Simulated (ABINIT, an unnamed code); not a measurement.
An input for ABINIT 10.8.3 (Sr2GaSbO6 (Fm-3m)):

```
acell 3*1.0 Angstrom
rprim 
  -0.000000000000 3.988719000000 3.988719000000
  3.988719000000 0.000000000000 3.988719000000
  3.988719000000 3.988719000000 0.000000000000
ntypat 4
znucl 38 31 51 8
natom 10
typat 1 1 2 3 4 4 4 4 4 4
xred 
  0.250000000000 0.250000000000 0.250000000000
  0.750000000000 0.750000000000 0.750000000000
  0.000000000000 0.000000000000 0.000000000000
  0.500000000000 0.500000000000 0.500000000000
  0.749888000000 0.250112000000 0.749888000000
  0.250112000000 0.250112000000 0.749888000000
  0.749888000000 0.749888000000 0.250112000000
  0.749888000000 0.250112000000 0.250112000000
  0.250112000000 0.749888000000 0.250112000000
  0.250112000000 0.749888000000 0.749888000000
pp_dirpath "pseudos"
pseudos "Sr.upf, Ga.upf, Sb.upf, O.upf"
ecut 45
ngkpt 4 4 4
nshiftk 1
shiftk 0 0 0
kptopt 1
chksymbreak 0
istwfk *1
occopt 1
irdwfk 1
optdriver 3
nband 134
ecuteps 4.2
inclvkb 2
awtr 1
symchi 1
indata_prefix "in"
outdata_prefix "out"
tmpdata_prefix "tmp"
```

```sh
OMP_NUM_THREADS=1 mpirun -n 4 abinit run.abi > log
```

How long will it take on 4 MPI ranks of Arm Neoverse N1, shared host, and how much memory?

It took 20 min; on shared hardware allow 10 min to 41 min. Peak host memory was 4.7 GiB.

[Paths, hosts, dates, memory and timing lines, banners, echoed tables and standing remarks are left out of the program output.]

[Logs are printed without paths, hosts, clocks, repeated set-up lines and the standing remarks that a program may print on its own settings, such as how far it seeks lower states.]

[Runs of the session that timed out or met a known fault of the program may be left out.]

[Hosts, paths, dates, database ids (printed as entryN), source tags and the programs' standing remarks are cut or masked in the printed files.]

[G0W0 gaps are taken among the corrected bands and points alone; a level outside them can change the order at an edge.]

[Where the unnamed code stands beside ABINIT at settings called matched, ABINIT's density can come from a denser mesh and the files from another edition; pairs whose starting gaps differed by over 0.03 eV were left out, so agreement reads better than it is.]
